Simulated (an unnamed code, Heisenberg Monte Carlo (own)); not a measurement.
## From J_ij to an ordering temperature, by hand: CaFe2As2

The couplings of CaFe2As2 come from one DFT run. What ordering temperature do they give in mean field, and can the program's values be reproduced by hand?

Calculated with the unnamed code; PBE; plane-wave spin-polarised DFT, collinear, default PAW files, exchange couplings from one run's states.

In doubt: couplings from runs with rigid moments are approximate, which bears on exchange couplings and what follows from them; warnings of the run leave room for a lower electronic state (unnamed code), so energies may not be the lowest and differences between runs may mislead.

## 1. Set-up

It takes space group Fmmm (No. 69, orthorhombic). Conventional cell: a = 5.488 Å, b = 5.495 Å, c = 11.802 Å, α = 90.00°, β = 90.00°, γ = 90.00°. Nearest to Ca lie 8 As at 3.11 Å. Fe has 4 As at 2.45 Å nearest. Nearest to As lie 4 Fe at 2.45 Å and 1 As at 2.92 Å and 4 Ca at 3.11 Å. Farther neighbours are not listed.

## 2. The couplings

input.yaml

```yaml
crystal:
  lattice:
    - [0.0, 2.7476037344, 5.9011939204]
    - [5.4880016712, 0.0, 11.8023878408]
    - [5.4880016712, 2.7476037344, 5.9011939204]
  atoms:
    - { symbol: Ca, position: [0.5, 0.0, 0.5] }
    - { symbol: Ca, position: [0.5, 0.5, 0.5] }
    - { symbol: Fe, position: [0.25, 0.0, 0.25], spin: 2.2 }
    - { symbol: Fe, position: [0.25, 0.5, 0.25], spin: -2.2 }
    - { symbol: Fe, position: [0.75, 0.0, 0.75], spin: 2.2 }
    - { symbol: Fe, position: [0.75, 0.5, 0.75], spin: -2.2 }
    - { symbol: As, position: [0.8762355, 0.3762355, 0.1237645] }
    - { symbol: As, position: [0.8762355, 0.8762355, 0.1237645] }
    - { symbol: As, position: [0.1237645, 0.6237645, 0.8762355] }
    - { symbol: As, position: [0.1237645, 0.1237645, 0.8762355] }
magnetization:
  spin_polarized: true
kpoints:
  mp_grid: { grid: [10, 5, 10] }
  band_path:
    path:
      - [0.0, 0.0, 0.0]
      - [-0.5, -1.0, -0.5]
      - [-0.3041961495, -1.0, -0.3041961495]
      - [0.3041961495, 0.0, 0.3041961495]
      - [0.0, 0.0, 0.0]
      - [0.0, -0.5, -0.5]
      - [0.3041961495, -0.5, -0.1958038505]
    npoints: 11
hamiltonian:
  xc: pbe
scf:
  occupations: { method: fermi_dirac, width: 0.1 }
  lower_state_search: "off"
output:
  write_bands: true
  eigenstates:
    nscf_kmesh: { grid: [10, 5, 10] }
    top_band: c144
    exchange_couplings: { magnetic: [{ species: Fe }], moments: rigid }
checkpoint:
  read: ground.run
```

Launch:

```sh
$ dft run input.yaml --threads 4 --pin off --max-ram 8192MiB --backend cpu --events-out ev --progress --plain --runs-dir out
```

Numbers of over 12 decimals in the logs are rounded to 6 here.

Log:

```text
[...]
k-point 0 ↑: bands = [... 68 lower, 11.8882, 11.9107, 12.0069, 12.5175, 12.8582, 13.2970, 13.3858, 13.4420, ... 16 higher]
  k-point 1 ↑: bands = [... 68 lower, 11.9226, 11.9732, 12.0425, 12.4583, 12.9246, 13.1802, 13.3330, 13.3738, ... 16 higher]
  k-point 2 ↑: bands = [... 68 lower, 11.8916, 12.0053, 12.1964, 12.4281, 12.9462, 13.0942, 13.2860, 13.3108, ... 16 higher]
  k-point 92 ↓: bands = [... 68 lower, 11.7866, 11.8210, 12.5161, 12.5647, 12.5949, 12.9428, 13.5317, 13.5970, ... 16 higher]
[key lines of the parts left out:]
SCF converged after 3 iterations
Magnetization: -0.0000 μB (72.0000 up, 72.0000 down)
Free energy (F): -40985.216814 eV
Fermi energy:    12.653459 eV
```

Wall time 3.8 min (4 threads of Arm Neoverse V2, shared host); peak memory 3.7 GiB.

This run about the antiferromagnetic state, at rigid moments, gave the couplings below. The convention is E = −Σ J_ij e_i·e_j over ordered pairs of unit vectors, so every pair counts twice and J > 0 favours parallel moments. The Fe atoms that carry the moments see the same couplings, so one of them stands for all; s is +1 for neighbours whose moment is parallel in this state and −1 for opposed ones.

```tsv
distance (Å)	neighbours z	s	J (meV)
2.74	2	+1	13.8
2.75	2	-1	-14.1
3.88	4	-1	-8.52
5.49	2	+1	-1.83
5.50	2	+1	-5.2
5.90	2	-1	-1.36
6.14	4	-1	0.233
6.14	4	+1	1.79
6.51	4	-1	-0.798
6.51	4	+1	0.536
7.06	4	+1	-0.268
7.06	4	+1	1.25
```

Shells beyond 7.06 Å are left out: from this cut on the running sum stays, over the next shells, within 2.5 % of the sum out to 9.9 Å, so closeness to the program's value is partly built in; the exercise shows the formula.

## 3. The molecular field

In mean field each spin sees h = 2 J₀ m along its own direction, with J₀ = Σ z s J (the 2 comes from counting each pair twice). For classical unit spins m = coth x − 1/x with x = h/k_BT, which is x/3 for small x, so order sets in at k_BT = 2 J₀/3.

| distance (Å) | z × s × J | term (meV) | running J₀ (meV) | 2 J₀/3k_B (K) |
| --- | --- | --- | --- | --- |
| 2.74 | 2 × (+1) × (13.8) | 27.6 | 27.6 | 214 |
| 2.75 | 2 × (-1) × (-14.1) | 28.2 | 55.8 | 432 |
| 3.88 | 4 × (-1) × (-8.52) | 34.1 | 89.9 | 695 |
| 5.49 | 2 × (+1) × (-1.83) | -3.66 | 86.2 | 667 |
| 5.50 | 2 × (+1) × (-5.2) | -10.4 | 75.8 | 587 |
| 5.90 | 2 × (-1) × (-1.36) | 2.72 | 78.5 | 608 |
| 6.14 | 4 × (-1) × (0.233) | -0.932 | 77.6 | 600 |
| 6.14 | 4 × (+1) × (1.79) | 7.16 | 84.8 | 656 |
| 6.51 | 4 × (-1) × (-0.798) | 3.19 | 88.0 | 681 |
| 6.51 | 4 × (+1) × (0.536) | 2.14 | 90.1 | 697 |
| 7.06 | 4 × (+1) × (-0.268) | -1.07 | 89.0 | 689 |
| 7.06 | 4 × (+1) × (1.25) | 5 | 94.0 | 727 |

With k_B = 0.08617 meV/K: T = 2 × 94.03 / (3 × 0.08617) = 727 K. The program, summing all shells, gives 753 K.

## 4. Energies of other orders

The energy of a collinear order is −Σ z s J a spin, with the signs s of that order. Summed by program over every pair out to 9.9 Å, against the free energies of self-consistent runs at a smearing of 0.1 eV (meV a magnetic atom, above «antiferro q=(0,1/2,1/2) +−+−»; q in fractions of the reciprocal vectors of the smallest cell):

| typed order | from the couplings | self-consistent | largest moment (μB) |
| --- | --- | --- | --- |
| antiferro q=(1/2,0,1/2) +−+− | 138 | 0.804 | 2.22 |
| antiferro q=(0,1/2,1/2) +−−+ | 138 | 31.3 | 2.17 |
| ferro ++ | 133 | 81.4 | 2.37 |
| antiferro +− | 149 | 117 | 2.02 |
| antiferro q=(1/2,1/2,0) +−+− | 144 | 127 | 2.03 |

## 5. What came out

```yaml
j0_from_the_table: 94.0 meV
mean_field_temperature_by_hand: 727 K
mean_field_temperature_of_the_program: 753 K
```

What this shows: The table gives J₀ = 94.0 meV and a mean-field temperature of 727 K, 3.3 % from the program's value. Summed by distance, the neighbours at 3.88 Å support the order most, with 34.1 meV. The negative terms, 4 of 12, work against the order and lower J₀ by 16.1 meV together. The couplings miss the energies of the other orders by up to 17090 %; leaving out the last 1 Å of pairs moves the sums by up to 1.83 meV. Fluctuations lower the estimate: 533 K by Tyablikov, 529 K by Monte Carlo (own code), smoothed heat-capacity peak and 584 K by its susceptibility peak, against 753 K in mean field.

**Limits.** This exercise is set only for crystals whose listed pairs give the program's mean-field value within 4 %, so that agreement is no test of the method. Temperatures are for classical spins of fixed length. Couplings at rigid moments can miss size and sign. The cell is a computed entry of a database, at its computed volume; whether it is the phase that this substance takes at low temperature was not checked, so the results belong to this structure alone. The program's own search for lower states was off in the run that this rests on.

[Logs and program files are shortened in this print: banners, set-up blocks, solver, clock and traceback lines can be left out without a mark of their own.]

[Logs are printed without paths, hosts, clocks, repeated set-up lines and the standing remarks that a program may print on its own settings, such as how far it seeks lower states.]

[Hosts, paths, dates, database ids (printed as entryN), source tags and the programs' standing remarks are cut or masked in the printed files.]

[Where a cell is said to come from a database of computed structures, the database is the Materials Project.]
